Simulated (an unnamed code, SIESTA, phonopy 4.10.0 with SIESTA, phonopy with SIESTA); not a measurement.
# NaCl (Fm-3m): what a setting does to phonons from forces

Aim: how the phonons of NaCl (Fm-3m) from displaced cells move with one setting.

Main program and level: unnamed code; DFT PBEsol, scalar-relativistic, plane waves, PAW (first level).

This is a report of a sequence of runs, with most program output left out.

The database entry behind the starting cell differs from later determinations by our own check (an axis about 0.4 % short against later determinations), so it need not match the best structure at ambient conditions.

## 1. The structure

The structure is cubic, space group Fm-3m (No. 225). Conventional cell: a = 5.620 Å, b = 5.620 Å, c = 5.620 Å, α = 90.00°, β = 90.00°, γ = 90.00°. Nearest to Na lie 6 Cl at 2.81 Å. Cl has 6 Na at 2.81 Å nearest. Farther neighbours and most contacts between anions are not listed.

## 2. A probe with smearing

A cheap run with smearing and empty bands tells whether the crystal has a gap, which sets the smearing width and the k meshes later on.

Input file input.yaml:

```yaml
crystal:
  lattice:
    - [-2.81, 0.0, 2.81]
    - [0.0, 2.81, 2.81]
    - [-2.81, 2.81, 0.0]
  atoms:
    - { symbol: Na, position: [0.0, 0.0, 0.0] }
    - { symbol: Cl, position: [0.5, 0.5, 0.5] }
kpoints:
  mp_grid: { grid: [6, 6, 6] }
hamiltonian:
  xc: pbesol
scf:
  occupations: { method: gaussian, width: 0.1 }
output:
  forces: true
  stress: true
  eigenvalues: true
```

On the command line:

```bash
> dft run input.yaml --threads 2 --pin off --max-ram 5120MiB --backend cpu --events-out ev --progress --plain --runs-dir out
```

Elapsed: 1.9 s, on 2 threads of AMD EPYC 7R13 (Zen 3), shared host; peak memory 0.33 GiB; 2 s of CPU time.

Numbers from this step:

```yaml
pressure: -0.2418 GPa
gap_on_the_k_mesh: 4.975 eV
volume_per_atom: 22.19 Å³
```

A gap of 5.0 eV opens on this mesh, so the crystal is taken as an insulator; the start stands at -0.24 GPa.

## 3. Relaxing the cell and atoms

Harmonic phonons need atoms free of forces, and the cell at zero pressure is wanted, so the reference level first brings cell and atoms to rest.

input.yaml, the sections that differ from step 2:

```yaml
scf:
  occupations: { method: gaussian, width: 0.02 }
relax:
  adjacent_minimum: "off"
  f_tol: 0.005
  max_steps: 80
  cell: { stress_tol: 0.05 }
# crystal, kpoints, hamiltonian, output: as in step 2
```

It took 1.8 s on 2 threads; peak memory 0.34 GiB.

The steps of the relaxation:

```
step  energy less that of the first step (eV)  largest force component (eV/Å)  pressure (GPa)  volume (Å³)
   1                                   0.0000                          0.0000           -0.24        44.38
   2                                  -0.0003                          0.0000           -0.08        44.10
   3                                  -0.0003                          0.0000            0.00        43.95
  4*                                  -0.0003                          0.0000            0.00        43.95
```

Relaxation steps marked * repeat the geometry before them on a plane-wave basis chosen anew for their cell, so energy and pressure can jump there.

The run keeps the 48 symmetry operations that it works with, so distortions that break them were not tested.

```
conventional cell, symmetrised  before  after  change
                         a (Å)   5.620  5.602  -0.3 %
                         b (Å)   5.620  5.602  -0.3 %
                         c (Å)   5.620  5.602  -0.3 %
              volume (Å³/atom)   22.19  21.97  -1.0 %
```

Final coordinates:

```cif
data_structure
_symmetry_space_group_name_H-M 'P 1'
_symmetry_Int_Tables_number 1
_cell_length_a 3.9612
_cell_length_b 3.9612
_cell_length_c 3.9612
_cell_angle_alpha 60.000
_cell_angle_beta 60.000
_cell_angle_gamma 60.000
_cell_volume 43.95
loop_
_atom_site_label
_atom_site_type_symbol
_atom_site_fract_x
_atom_site_fract_y
_atom_site_fract_z
_atom_site_occupancy
Na1 Na 0.00000 0.00000 0.00000 1
Cl2 Cl 0.50000 0.50000 0.50000 1
```

Worked out from the results:

| Item | Value |
| --- | --- |
| pressure | 0.002039 GPa |
| gap on the k-mesh | 5.011 eV |
| volume per atom | 21.97 Å³ |

## 4. Tight relaxation

Linear response wants forces and stress near zero, so the relaxation is tightened. Mesh or smearing change with it, which can move the cell a little.

Input file input.yaml:

```yaml
crystal:
  lattice:
    - [-2.8009752048, 0.0, 2.8009752048]
    - [0.0, 2.8009752048, 2.8009752048]
    - [-2.8009752048, 2.8009752048, 0.0]
  atoms:
    - { symbol: Na, position: [0.0, 0.0, 0.0] }
    - { symbol: Cl, position: [0.5, 0.5, 0.5] }
kpoints:
  mp_grid: { grid: [8, 8, 8] }
hamiltonian:
  xc: pbesol
scf:
  occupations: { method: fixed }
output:
  forces: true
  stress: true
  eigenvalues: true
relax:
  adjacent_minimum: "off"
  f_tol: 0.001
  max_steps: 60
  cell: { stress_tol: 0.01 }
```

Run time: 1.5 s. Hardware: 2 threads; peak memory 0.33 GiB.

Little changed from the start: no atom moved by 0.005 Å and no cell edge by 0.1 %.

Worked out from the results:

- pressure: 0.001456 GPa

The pressure is down to 0.001 GPa, small enough for phonons.

## 5. Reference phonons by linear response

Linear response needs no supercell and no finite shift, so it serves as the reference. The response to a field is asked too, for the Born charges and infrared strengths.

input.yaml, the sections that differ from step 4:

```yaml
output:
  eigenvalues: true
phonons:
  method: dfpt
  dielectric: true
  rigid_motions: translations
# crystal, kpoints, hamiltonian, scf: as in step 4
# relax: removed
```

Run time: 6.7 s. Hardware: 2 threads; peak memory 0.44 GiB; 12 s of CPU time.

Numbers from this step:

```
sum-rule residual before enforcement             : 3.81e-4 eV/Å²
miss of the charge sum rule                      : 1.90e-5 e
highest optical zone-centre mode (no LO-TO term) : 166.4 cm⁻¹
lowest optical zone-centre mode                  : 166.4 cm⁻¹
mean high-frequency dielectric constant          : 2.566
largest Born charge in size (third of the trace) : 1.092 e
mean static dielectric constant                  : 6.024
highest mode moved by the LO-TO term             : 254.9 cm⁻¹
```

No LO-TO term; unit eigenvectors of the mass-weighted matrix. Modes at Γ, with each element's share of the kinetic energy:

```
mode  frequency (cm⁻¹)  symmetry  Na %  Cl %
   1               0.0       T1u    39    61
   2               0.0       T1u    39    61
   3               0.0       T1u    39    61
   4             166.4       T1u    61    39
   5             166.4       T1u    61    39
   6             166.4       T1u    61    39
```

Displacements in mode 6 (166.4 cm⁻¹), the largest set to 1:
```
Na1  0.00  0.00  1.00
Cl2  0.00  0.00 -0.65
```

Transverse modes. Infrared lines, with heights relative to the strongest:

```
position (cm⁻¹)  label  IR intensity ((D/Å)²/amu), degenerate modes summed, relative
            166    T1u                                                           100
```

The lowest optical mode at Γ lies at 166 cm⁻¹.

## 6. Displaced cells, energy shift 0.001 Ry

At the zone centre all cells move alike, so single atoms of the unit cell are moved, by 0.02 Å along the few directions that symmetry leaves unlike. Strictly confined atomic orbitals (SZ) keep the basis small; forces then carry an error of the basis and a ripple from the real-space grid.

This step: DFT PBEsol, numerical atomic orbitals (SZ), PseudoDojo norm-conserving pseudopotentials converted to PSML (SIESTA 5.4.2).

Input file forces.py:

```python
import os
import numpy as np
from ase.io import read, write
from ase.units import Rydberg
from ase.calculators.siesta import Siesta
from ase.calculators.siesta.parameters import Species
from glob import glob

def calculator(label):
    return Siesta(label='siesta', directory=label, command='mpirun -n 2 siesta < PREFIX.fdf > PREFIX.out', xc='PBEsol', basis_set='SZ',
                  energy_shift=0.001 * Rydberg, mesh_cutoff=800 * Rydberg, spin='non-polarized', pseudo_path=os.path.abspath('pseudo'), symlink_pseudos=True,
                  species=[Species(symbol=e, basis_set='SZ', pseudopotential=e + '.psml') for e in ['Na', 'Cl']],
                  fdf_arguments={'kgrid.MonkhorstPack': ['8 0 0 0.0', '0 8 0 0.0', '0 0 8 0.0'], 'SCF.DM.Tolerance': 1e-6, 'MaxSCFIterations': 200, 'SCF.MustConverge': True,
                                 'ElectronicTemperature': '0.01 eV', 'SCF.Mixer.Weight': 0.2, 'SCF.Mixer.History': 8, 'Diag.ParallelOverK': True,
                                 'Grid.CellSampling': ['0.5 0.5 0.0', '0.5 0.0 0.5', '0.0 0.5 0.5']})

forces = []
for name in sorted(glob('POSCAR-*')):
    atoms = read(name, format='vasp')
    atoms.calc = calculator(name.replace('POSCAR', 'disp'))
    forces.append(atoms.get_forces())
    print(name, 'energy', round(atoms.get_potential_energy(), 6), 'eV  largest force', round(float(abs(forces[-1]).max()), 5), 'eV/A', flush=True)
np.save('forces.npy', np.array(forces))
```

Input file POSCAR:

```
Na Cl
 1.0000000000000000
    -2.8009752047999998    0.0000000000000000    2.8009752047999998
     0.0000000000000000    2.8009752047999998    2.8009752047999998
    -2.8009752047999998    2.8009752047999998    0.0000000000000000
 Na  Cl 
   1   1
Direct
 -0.0000000000000000  0.0000000000000000 -0.0000000000000000
  0.4999999999999999  0.4999999999999999  0.4999999999999998
```

Input file displace.py:

```python
import phonopy
from phonopy.interface.calculator import read_crystal_structure, write_supercells_with_displacements

cell, info = read_crystal_structure('POSCAR', interface_mode='vasp')
ph = phonopy.Phonopy(cell, supercell_matrix=[1, 1, 1], primitive_matrix='P')
ph.generate_displacements(distance=0.02)
write_supercells_with_displacements('vasp', ph.supercell, ph.supercells_with_displacements)
ph.save('phonopy_disp.yaml')
print(len(ph.supercells_with_displacements), 'displaced supercells of', len(ph.supercell), 'atoms')
```

On the command line:

```bash
> python displace.py
> python forces.py
```

Worked out from the results:

| Quantity | Value |
| --- | --- |
| net force left over, by displaced cell | 0.00115, 2.00e-5 eV/Å |

The largest force components lie between 0.022 and 0.023 eV/Å.

## 7. From forces to phonons, energy shift 0.001 Ry

Forces over shifts give the constants, symmetry fills in the rest, and the drift of the forces is removed so that the acoustic modes vanish at Γ.

Input file phonons.py:

```python
import numpy as np
import phonopy

ph = phonopy.load('phonopy_disp.yaml', produce_fc=False, is_nac=False)
f = np.load('forces.npy')
ph.forces = f - f.mean(axis=1, keepdims=True)
ph.produce_force_constants()
ph.symmetrize_force_constants()
ph.run_qpoints([[0, 0, 0]])
print('THz', np.round(ph.qpoints.frequencies[0], 3))
ph.set_irreps([0, 0, 0], degeneracy_tolerance=0.05)
ph.show_irreps()
```

On the command line:

```bash
> python phonons.py
```

Numbers from this step:

```
highest optical zone-centre mode (no LO-TO term) : 176.2 cm⁻¹
lowest optical zone-centre mode                  : 176.2 cm⁻¹
```

No LO-TO term; unit eigenvectors of the mass-weighted matrix. The modes at Γ (shares of kinetic energy by element, %):

```
mode  frequency (cm⁻¹)  symmetry  Na %  Cl %
   1               0.0       T1u    39    61
   2               0.0       T1u    39    61
   3               0.0       T1u    39    61
   4             176.2       T1u    61    39
   5             176.2       T1u    61    39
   6             176.2       T1u    61    39
```

The highest optical mode goes from 166 cm⁻¹ in the first run to 176 cm⁻¹ in the same cell.

## 8. The two compared: unnamed-code PBEsol and SIESTA PBEsol SZ, shift 0.001 Ry

Both runs label their modes, so like is set beside like.

Numbers from this step:

| Item | Value |
| --- | --- |
| root-mean-square difference | 9.8 cm⁻¹ |
| largest difference | 9.8 cm⁻¹ |

Optical modes, paired by symmetry label. Frequencies side by side, by row:

```
q (reciprocal lattice)  mode  unnamed PBEsol (cm⁻¹)  SIESTA PBEsol SZ, shift 0.001 Ry (cm⁻¹)
                 0 0 0     4                 166.4                                    176.2
                 0 0 0     5                 166.4                                    176.2
                 0 0 0     6                 166.4                                    176.2
```

The largest difference on the solved modes is 9.8 cm⁻¹, 5.9 % of the first level's highest frequency, on a mode that goes from 166 to 176 cm⁻¹.

## 9. Forces on displaced atoms, energy shift 0.005 Ry

The energy shift sets how far the orbitals reach: a small one means longer, softer and dearer orbitals.

Changes to forces.py since step 6:

```diff
@@ -10,3 +10,3 @@
     return Siesta(label='siesta', directory=label, command='mpirun -n 2 siesta < PREFIX.fdf > PREFIX.out', xc='PBEsol', basis_set='SZ',
-                  energy_shift=0.001 * Rydberg, mesh_cutoff=800 * Rydberg, spin='non-polarized', pseudo_path=os.path.abspath('pseudo'), symlink_pseudos=True,
+                  energy_shift=0.005 * Rydberg, mesh_cutoff=800 * Rydberg, spin='non-polarized', pseudo_path=os.path.abspath('pseudo'), symlink_pseudos=True,
                   species=[Species(symbol=e, basis_set='SZ', pseudopotential=e + '.psml') for e in ['Na', 'Cl']],
```

POSCAR is that of step 6.

displace.py is that of step 6.

On the command line:

```bash
> python displace.py
> python forces.py
```

The largest force components lie between 0.021 and 0.022 eV/Å.

## 10. Force constants by phonopy, energy shift 0.005 Ry

phonons.py is that of step 7.

On the command line:

```bash
> python phonons.py
```

The highest optical mode goes from 166 cm⁻¹ in the first run to 171 cm⁻¹ in the same cell.

## 11. Side by side: unnamed-code PBEsol and SIESTA PBEsol SZ, shift 0.005 Ry

Numbers from this step:

| Item | Value |
| --- | --- |
| root-mean-square difference | 4.8 cm⁻¹ |
| largest difference | 4.8 cm⁻¹ |

Optical modes, paired by symmetry label. Frequencies side by side, by row:

```
q (reciprocal lattice)  mode  unnamed PBEsol (cm⁻¹)  SIESTA PBEsol SZ, shift 0.005 Ry (cm⁻¹)
                 0 0 0     4                 166.4                                    171.2
                 0 0 0     5                 166.4                                    171.2
                 0 0 0     6                 166.4                                    171.2
```

The largest difference on the solved modes is 4.8 cm⁻¹, 2.9 % of the first level's highest frequency, on a mode that goes from 166 to 171 cm⁻¹.

## 12. Forces on displaced atoms, energy shift 0.01 Ry

Changes to forces.py since step 9:

```diff
@@ -10,3 +10,3 @@
     return Siesta(label='siesta', directory=label, command='mpirun -n 2 siesta < PREFIX.fdf > PREFIX.out', xc='PBEsol', basis_set='SZ',
-                  energy_shift=0.005 * Rydberg, mesh_cutoff=800 * Rydberg, spin='non-polarized', pseudo_path=os.path.abspath('pseudo'), symlink_pseudos=True,
+                  energy_shift=0.01 * Rydberg, mesh_cutoff=800 * Rydberg, spin='non-polarized', pseudo_path=os.path.abspath('pseudo'), symlink_pseudos=True,
                   species=[Species(symbol=e, basis_set='SZ', pseudopotential=e + '.psml') for e in ['Na', 'Cl']],
```

POSCAR is that of step 9.

displace.py is that of step 9.

On the command line:

```bash
> python displace.py
> python forces.py
```

The largest force components lie between 0.021 and 0.022 eV/Å.

## 13. From forces to phonons, energy shift 0.01 Ry

phonons.py is that of step 10.

On the command line:

```bash
> python phonons.py
```

The highest optical mode goes from 166 cm⁻¹ in the first run to 170 cm⁻¹ in the same cell.

## 14. The two compared: unnamed-code PBEsol and SIESTA PBEsol SZ, shift 0.01 Ry

Numbers from this step:

* root-mean-square difference: 3.3 cm⁻¹
* largest difference: 3.3 cm⁻¹

Optical modes, paired by symmetry label. Frequencies side by side, by row:

```
q (reciprocal lattice)  mode  unnamed PBEsol (cm⁻¹)  SIESTA PBEsol SZ, shift 0.01 Ry (cm⁻¹)
                 0 0 0     4                 166.4                                   169.7
                 0 0 0     5                 166.4                                   169.7
                 0 0 0     6                 166.4                                   169.7
```

The largest difference on the solved modes is 3.3 cm⁻¹, 2.0 % of the first level's highest frequency, on a mode that goes from 166 to 170 cm⁻¹.

## 15. Forces on displaced atoms, energy shift 0.02 Ry

Changes to forces.py since step 12:

```diff
@@ -10,3 +10,3 @@
     return Siesta(label='siesta', directory=label, command='mpirun -n 2 siesta < PREFIX.fdf > PREFIX.out', xc='PBEsol', basis_set='SZ',
-                  energy_shift=0.01 * Rydberg, mesh_cutoff=800 * Rydberg, spin='non-polarized', pseudo_path=os.path.abspath('pseudo'), symlink_pseudos=True,
+                  energy_shift=0.02 * Rydberg, mesh_cutoff=800 * Rydberg, spin='non-polarized', pseudo_path=os.path.abspath('pseudo'), symlink_pseudos=True,
                   species=[Species(symbol=e, basis_set='SZ', pseudopotential=e + '.psml') for e in ['Na', 'Cl']],
```

POSCAR is that of step 12.

displace.py is that of step 12.

On the command line:

```bash
> python displace.py
> python forces.py
```

The largest force components lie between 0.014 and 0.016 eV/Å. The forces don't sum to zero: up to 0.0021 eV/Å is left over, a ripple of the grid that the frequencies inherit.

## 16. Force constants by phonopy, energy shift 0.02 Ry

phonons.py is that of step 13.

On the command line:

```bash
> python phonons.py
```

The highest optical mode goes from 166 cm⁻¹ in the first run to 143 cm⁻¹ in the same cell.

## 17. The two compared: unnamed-code PBEsol and SIESTA PBEsol SZ, shift 0.02 Ry

Numbers from this step:

```yaml
root_mean_square_difference: 23 cm⁻¹
largest_difference: 23 cm⁻¹
```

Optical modes, paired by symmetry label. Frequencies side by side, by row:

```
q (reciprocal lattice)  mode  unnamed PBEsol (cm⁻¹)  SIESTA PBEsol SZ, shift 0.02 Ry (cm⁻¹)
                 0 0 0     4                 166.4                                   143.4
                 0 0 0     5                 166.4                                   143.4
                 0 0 0     6                 166.4                                   143.4
```

The largest difference on the solved modes is 23.0 cm⁻¹, 14 % of the first level's highest frequency, on a mode that goes from 166 to 143 cm⁻¹.

[end of part 1 of 2]

[Host names and launcher messages were left out of these logs when they were recorded.]

[Logs are printed without paths, hosts, clocks, repeated set-up lines and the standing remarks that a program may print on its own settings, such as how far it seeks lower states.]

[Hosts, paths, dates, database ids (printed as entryN), source tags and the programs' standing remarks are cut or masked in the printed files.]
